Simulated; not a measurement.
## N_i (6-fold void) in GaN (F-43m), charge −1

Wanted: the geometry of N_i (6-fold void) at charge −1 in GaN (F-43m), and the states that it brings. We take a cell of 54 host atoms with 1 N put in.

Main program and level: unnamed code; plane-wave PAW DFT, r2SCAN and HSE06; relaxation and single points of a defect supercell at fixed charge in a uniform background.

This is a report of a sequence of runs, with most program output left out.

**1. Starting point**

The cell holds 55 atoms: 27 Ga and 28 N. Cell: a = 9.542 Å, b = 9.542 Å, c = 9.542 Å, α = 60.0°, β = 60.0°, γ = 60.0°. It derives from GaN (space group F-43m). Nearest the centre at fractional (0.208, 0.875, 0.708): N55 at 0.00 Å, Ga35 at 1.86 Å, N6 at 1.86 Å, Ga5 at 1.86 Å, Ga23 at 1.86 Å, N18 at 1.86 Å, N36 at 1.86 Å, N34 at 2.92 Å. The cell carries charge −1.

As a file:

```xyz
55
Lattice="0.0000 6.7473 6.7473 6.7473 0.0000 6.7473 6.7473 6.7473 0.0000" Properties=species:S:1:pos:R:3 pbc="T T T"
Ga    0.0000    0.0000    0.0000
N     1.1245    1.1245    1.1245
Ga    2.2491    2.2491    0.0000
N     3.3736    3.3736    1.1245
Ga    4.4982    4.4982    0.0000
N     5.6227    5.6227    1.1245
Ga    2.2491    0.0000    2.2491
N     3.3736    1.1245    3.3736
Ga    4.4981    2.2491    2.2491
N     5.6228    3.3736    3.3736
Ga    6.7473    4.4982    2.2491
N     7.8719    5.6227    3.3736
Ga    4.4982    0.0000    4.4982
N     5.6227    1.1245    5.6227
Ga    6.7473    2.2491    4.4982
N     7.8719    3.3736    5.6227
Ga    8.9964    4.4982    4.4982
N    10.1209    5.6227    5.6227
Ga    0.0000    2.2491    2.2491
N     1.1245    3.3736    3.3736
Ga    2.2491    4.4981    2.2491
N     3.3736    5.6228    3.3736
Ga    4.4982    6.7473    2.2491
N     5.6227    7.8719    3.3736
Ga    2.2491    2.2491    4.4981
N     3.3736    3.3736    5.6228
Ga    4.4981    4.4981    4.4981
N     5.6228    5.6228    5.6228
Ga    6.7473    6.7473    4.4981
N     7.8719    7.8719    5.6228
Ga    4.4982    2.2491    6.7473
N     5.6227    3.3736    7.8719
Ga    6.7473    4.4981    6.7473
N     7.8719    5.6228    7.8719
Ga    8.9964    6.7473    6.7473
N    10.1209    7.8719    7.8719
Ga    0.0000    4.4982    4.4982
N     1.1245    5.6227    5.6227
Ga    2.2491    6.7473    4.4982
N     3.3736    7.8719    5.6227
Ga    4.4982    8.9964    4.4982
N     5.6227   10.1209    5.6227
Ga    2.2491    4.4982    6.7473
N     3.3736    5.6227    7.8719
Ga    4.4981    6.7473    6.7473
N     5.6228    7.8719    7.8719
Ga    6.7473    8.9964    6.7473
N     7.8719   10.1209    7.8719
Ga    4.4982    4.4982    8.9964
N     5.6227    5.6227   10.1209
Ga    6.7473    6.7473    8.9964
N     7.8719    7.8719   10.1209
Ga    8.9964    8.9964    8.9964
N    10.1209   10.1209   10.1209
N    10.6832    6.1850    7.3095
```

Screening for the image-charge correction: ε∞ = 6.00, ε0 = 10.56, computed on the host (DFPT, PBEsol).

The cell's shortest repeat is 9.5 Å.

Spin is on, and the cell's moment is fixed at 2 μB.

**2. Relaxation, r2SCAN**

Random displacements of about 0.05 Å break the site symmetry at the start, so that the relaxation can reach a distorted minimum if there is one. Forces are taken on a 2×2×2 shifted mesh. The cell holds 1 electron more than the neutral one, with a uniform background that keeps it neutral on the whole. The moment is locked at 2 μB to get this spin state; other moments, where tried, are runs of their own.

The input, qm1_M2.relax/input.yaml:

```yaml
crystal:
  lattice:
    - [0.0, 2.24909695, 2.24909695]
    - [2.24909695, 0.0, 2.24909695]
    - [2.24909695, 2.24909695, 0.0]
  atoms:
    - { symbol: Ga, position: [0.0, 0.0, 0.0] }
    - { symbol: "N", position: [0.25, 0.25, 0.25] }
  supercell: [3, 3, 3]
  defects:
    - { interstitial: { symbol: "N", position: [0.208333, 0.875, 0.708333] } }
total_charge: -1
basis:
  ecutwfc: 500
  xc_grid: 2
hamiltonian:
  xc: r2scan
  pseudopotentials: { kind: paw, paw: { folder: soft_1 } }
kpoints:
  mp_grid: { grid: [2, 2, 2], shift: [0.5, 0.5, 0.5] }
magnetization:
  spin_polarized: true
  initial_magnetization: 2
  spin_locking: { lock_magnetization: hard }
scf:
  occupations: { method: fixed }
  max_iter: 80
output:
  forces: true
  charged_corrections:
    epsilon: 6.0
    static_epsilon: 10.56
    defect_position: [0.208333, 0.875, 0.708333]
relax:
  f_tol: 0.02
  max_steps: 60
  random_displacement: { amplitude: 0.05, seed: 5466 }
checkpoint:
  write: "../qm1_M2.relax.run"
  compress: false
  write_wavefunctions: true
  write_every: 100000
```

Run with:

```sh
$ dft run input.yaml --threads 32 --pin off --max-ram 84787MiB --backend cuda --events-out ev --progress --plain --runs-dir out --max-vram 78GiB
```

Run time: 20 s. Hardware: 1 × NVIDIA GB200 with 32 threads of Arm Neoverse V2, shared host; peak memory 3.6 GiB; 1.8 min of CPU time.

Step by step:

| step | energy less that of the first step (eV) | largest force component (eV/Å) |
| --- | --- | --- |
| 1 | 0.0000 | 7.0780 |
| 2 | -3.4582 | 4.2812 |
| 3 | -4.9981 | 0.2691 |
| 4 | -5.1422 | 0.4424 |
| 5 | -5.3355 | 0.5232 |
| 6 | -5.4986 | 0.9953 |
| 7 | -5.7685 | 1.4974 |
| 8 | -5.8550 | 0.9497 |
| 9 | -5.9601 | 0.9105 |
| 10 | -5.6515 | 0.8989 |
| 11 | -6.0063 | 0.1376 |
| 12 | -6.0094 | 0.0260 |
| 13 | -6.0096 | 0.0125 |

Relaxation step 10 was tried and not accepted.

The atoms that moved most (Å, from the sites as typed, ahead of the random displacement, the mean shift of all atoms taken out):

```
atom      dx      dy      dz  length
 N55  -0.553  -0.550   0.551   0.955
  N6   0.256   0.009  -0.011   0.257
 N34  -0.236   0.011  -0.010   0.237
 N36   0.009   0.113  -0.010   0.114
 N18   0.011   0.010  -0.113   0.113
 N22   0.010   0.011   0.092   0.093
  N4   0.012  -0.092  -0.011   0.093
Ga23   0.063  -0.037  -0.056   0.092
```

The largest force component ends at 0.0125 eV/Å, within the tolerance of 0.02 eV/Å. The energy fell by 6.01 eV, counted from the randomly displaced start.

Neighbours of N55 at the end:

```csv
atom,distance (Å)
Ga35,1.926
Ga23,1.926
Ga21,1.928
Ga5,1.928
N18,2.350
N36,2.350
N4,2.353
N22,2.353
```

**3. Levels and charges at this geometry**

This run also reports how far each state near the gap is spread, and the spin density at the nuclei.

The input, qm1_M2.semi/input.yaml:

```yaml
crystal:
  checkpoint: "../qm1_M2.relax.run"
  host: checkpoint
total_charge: -1
basis:
  ecutwfc: 500
  xc_grid: 2
hamiltonian:
  xc: r2scan
  pseudopotentials: { kind: paw, paw: { folder: soft_1 } }
kpoints:
  mp_grid: { grid: [2, 2, 2], shift: [0.5, 0.5, 0.5] }
magnetization:
  spin_polarized: true
  initial_magnetization: 2
  spin_locking: { lock_magnetization: hard }
scf:
  occupations: { method: fixed }
  max_iter: 80
output:
  forces: true
  charged_corrections:
    epsilon: 6.0
    static_epsilon: 10.56
    defect_position: [0.208333, 0.875, 0.708333]
  eigenvalues: true
  eigenstates: { localisation: true }
  efg: {}
checkpoint:
  read: "../qm1_M2.relax.run"
  write: "../qm1_M2.semi.run"
  compress: false
  write_wavefunctions: false
  write_every: 100000
```

Wall time 5.8 s (1 × NVIDIA GB200 with 32 threads); peak memory 2.8 GiB.

From eigenstates.tsv, first k-point; energies on the run's zero. The participation number counts the atoms that a state is spread over, of 55; bands count from 0.

| spin | band | energy (eV) | occupation | participation | largest share on | share |
| --- | --- | --- | --- | --- | --- | --- |
| down | 239 | 8.917 | 1.00 | 33.1 | N22 | 0.06 |
| down | 240 | 9.105 | 1.00 | 31.6 | N6 | 0.07 |
| down | 241 | 9.117 | 1.00 | 30.1 | N36 | 0.07 |
| down | 242 | 9.546 | 1.00 | 32.8 | N42 | 0.06 |
| down | 243 | 9.550 | 1.00 | 32.1 | N34 | 0.07 |
| down | 244 | 10.556 | 1.00 | 5.5 | N55 | 0.36 |
| down | 245 | 11.664 | 0.00 | 5.3 | N55 | 0.40 |
| down | 246 | 11.814 | 0.00 | 5.2 | N55 | 0.40 |
| down | 247 | 12.495 | 0.00 | 53.5 | N24 | 0.02 |
| down | 248 | 14.214 | 0.00 | 51.3 | Ga15 | 0.03 |
| down | 249 | 14.234 | 0.00 | 50.3 | Ga15 | 0.03 |
| up | 241 | 9.042 | 1.00 | 34.2 | N6 | 0.06 |
| up | 242 | 9.470 | 1.00 | 32.1 | N34 | 0.07 |
| up | 243 | 9.485 | 1.00 | 33.7 | N42 | 0.06 |
| up | 244 | 9.919 | 1.00 | 6.5 | N55 | 0.35 |
| up | 245 | 10.174 | 1.00 | 7.1 | N55 | 0.31 |
| up | 246 | 10.293 | 1.00 | 6.7 | N55 | 0.31 |
| up | 247 | 12.449 | 0.00 | 52.9 | N24 | 0.02 |
| up | 248 | 14.181 | 0.00 | 51.9 | Ga15 | 0.03 |
| up | 249 | 14.195 | 0.00 | 50.3 | Ga15 | 0.03 |
| up | 250 | 14.240 | 0.00 | 50.3 | Ga15 | 0.03 |
| up | 251 | 14.309 | 0.00 | 45.7 | Ga43 | 0.04 |

Under r2SCAN at the first k-point of a 2×2×2 shifted mesh, the highest filled state is spin down, spread over 5 of 55 atoms, and the lowest empty one, 1.11 eV above it, is spin down, spread over 5 of 55 atoms.

The largest moments in the atoms' spheres: N55 0.90, N18 0.16, N36 0.16, N4 0.16, N22 0.16, N54 0.01 μB.

Isotropic hyperfine couplings from the contact spin densities (Fermi contact term with core polarisation, no dipolar part), the largest:

| atom | isotope | distance from the centre (Å) | contact spin density (e/Å³) | A (MHz) |
| --- | --- | --- | --- | --- |
| Ga35 | 69Ga | 1.88 | -1.36 | -108.7 |
| Ga21 | 69Ga | 2.88 | -1.36 | -108.6 |
| Ga5 | 69Ga | 1.83 | -1.35 | -107.8 |
| Ga23 | 69Ga | 1.82 | -1.35 | -107.3 |
| N36 | 14N | 1.96 | 0.993 | 23.8 |
| N18 | 14N | 1.96 | 0.990 | 23.7 |
| N22 | 14N | 3.00 | 0.983 | 23.5 |
| N4 | 14N | 3.00 | 0.979 | 23.4 |
| N55 | 14N | 0.95 | 0.853 | 20.4 |
| Ga27 | 69Ga | 4.31 | 0.0506 | 4.0 |

**4. Single point on the relaxed structure, HSE06**

Exact exchange opens the gap and lessens the self-interaction that spreads bound carriers; this run is a single point, since a relaxation would cost many times more. This run also reports how far each state near the gap is spread, and the spin density at the nuclei.

qm1_M2.hybm/input.yaml, as its differences from qm1_M2.semi/input.yaml of step 3:

```diff
@@ -5,6 +5,6 @@
 basis:
-  ecutwfc: 500
+  ecutwfc: 420
   xc_grid: 2
 hamiltonian:
-  xc: r2scan
+  xc: hse06
   pseudopotentials: { kind: paw, paw: { folder: soft_1 } }
@@ -29,4 +29,3 @@
 checkpoint:
-  read: "../qm1_M2.relax.run"
-  write: "../qm1_M2.semi.run"
+  write: "../qm1_M2.hybm.run"
   compress: false
```

Elapsed: 35 s, on 1 × NVIDIA GB200 with 32 threads; peak memory 4.2 GiB.

Under HSE06 at a 2×2×2 shifted mesh the largest force component on this structure is 0.19 eV/Å, so it isn't at rest in these settings.

Under HSE06 at the first k-point of a 2×2×2 shifted mesh, the highest filled state is spin down, spread over 6 of 55 atoms, and the lowest empty one, 2.07 eV above it, is spin down, spread over 5 of 55 atoms.

The largest moments in the atoms' spheres: N55 0.94, N18 0.16, N36 0.16, N4 0.16, N22 0.16, N54 0.01 μB.

Isotropic hyperfine couplings from the contact spin densities (Fermi contact term with core polarisation, no dipolar part), the largest:

```
atom  isotope  distance from the centre (Å)  contact spin density (e/Å³)  A (MHz)
Ga35     69Ga                          1.88                        -1.44   -115.1
Ga21     69Ga                          2.88                        -1.44   -114.9
 Ga5     69Ga                          1.83                        -1.44   -114.5
Ga23     69Ga                          1.82                        -1.42   -113.2
 N36      14N                          1.96                        0.966     23.1
```

From the caveats of place-levels on the HSE06 run of this state at a 2×2×2 shifted mesh, each cut to its opening words:

- charge −1 (2 μB): how wide its charge is, is not read beside other atoms or cores, and a band state would take no correction
- charge −1 (2 μB): its displacements don't fall off away from the defect: farther atoms stand 0.02 Å off the host's places
- charge −1 (2 μB): it set out from the moments of a save, which an earlier run chose
- charge −1 (2 μB): flagged: stability check not made

**5. What came out**

| Quantity | Value |
| --- | --- |
| charge | −1 |
| total moment | 2.00 μB, locked in the input |
| energy over the lowest state of this charge, uncorrected | 2.16 eV |
| energy gained in the first finished relaxation of this state as set up | 6.01 eV, from the start as set up |
| largest displacement from the places given at the start (r2SCAN) | 0.95 Å |
| neighbours of N55 (r2SCAN) | Ga 1.93, Ga 1.93, Ga 1.93, Ga 1.93, N 2.35, N 2.35, N 2.35, N 2.35 Å |
| correction by place-levels, image charge and alignment (HSE06) | 0.11 eV |
| highest filled state at the first k-point (r2SCAN, 2×2×2 shifted mesh) | spin down, spread over 5 of 55 atoms |
| lowest empty state at the first k-point (r2SCAN, 2×2×2 shifted mesh) | 1.11 eV above it, spin down, spread over 5 of 55 atoms |
| largest moment in an atom's sphere (r2SCAN, 2×2×2 shifted mesh) | 0.90 μB on N55, 1.0 Å from the centre |
| largest contact hyperfine coupling (r2SCAN, 2×2×2 shifted mesh) | -109 MHz (69Ga, Ga35) |
| highest filled state at the first k-point (HSE06, 2×2×2 shifted mesh) | spin down, spread over 6 of 55 atoms |
| lowest empty state at the first k-point (HSE06, 2×2×2 shifted mesh) | 2.07 eV above it, spin down, spread over 5 of 55 atoms |
| largest moment in an atom's sphere (HSE06, 2×2×2 shifted mesh) | 0.94 μB on N55, 1.0 Å from the centre |

**Reading.** At charge −1 the cell relaxes by 6.01 eV from its start (a figure that depends in part on that start) in its first finished relaxation; after the last one (r2SCAN) atoms stand up to 0.95 Å from the places given at the start; at the first k-point (r2SCAN, 2×2×2 shifted mesh) the highest filled state is spread over 5 of 55 atoms and the lowest empty one lies 1.11 eV above it. place-levels (HSE06) holds charge −1 at 0 μB (lowest) and 2 μB (2.18 eV over the lowest), and puts (0/−1) at 2.80 eV and (−1/−2) at 5.11 eV (no change of the lowest state) above the valence top, with a gap of 3.00 eV. Another run of this charge, with another spin or start, lies 2.16 eV lower under HSE06 at a 2×2×2 shifted mesh, so this is not the ground state. The energy fell by 6.010 eV from the randomly displaced start; against the sites as typed, N55 ends farthest off, by 0.95 Å, once the mean shift is taken out. N55 ends 0.95 Å from where it was put, so the defect's name tells the start alone. Limits (r2SCAN results): r2SCAN makes the gap too small and tends to spread out bound carriers.

[Logs are printed without paths, hosts, clocks, repeated set-up lines and the standing remarks that a program may print on its own settings, such as how far it seeks lower states.]

[Hosts, paths, dates, database ids (printed as entryN), source tags and the programs' standing remarks are cut or masked in the printed files.]

[A defect's name tells the site on which it was built; relaxed atoms can leave that site.]

[For some hosts the program warned that the k-mesh of the response run may be too coarse for force constants and the static dielectric constant; such warnings are not shown here.]
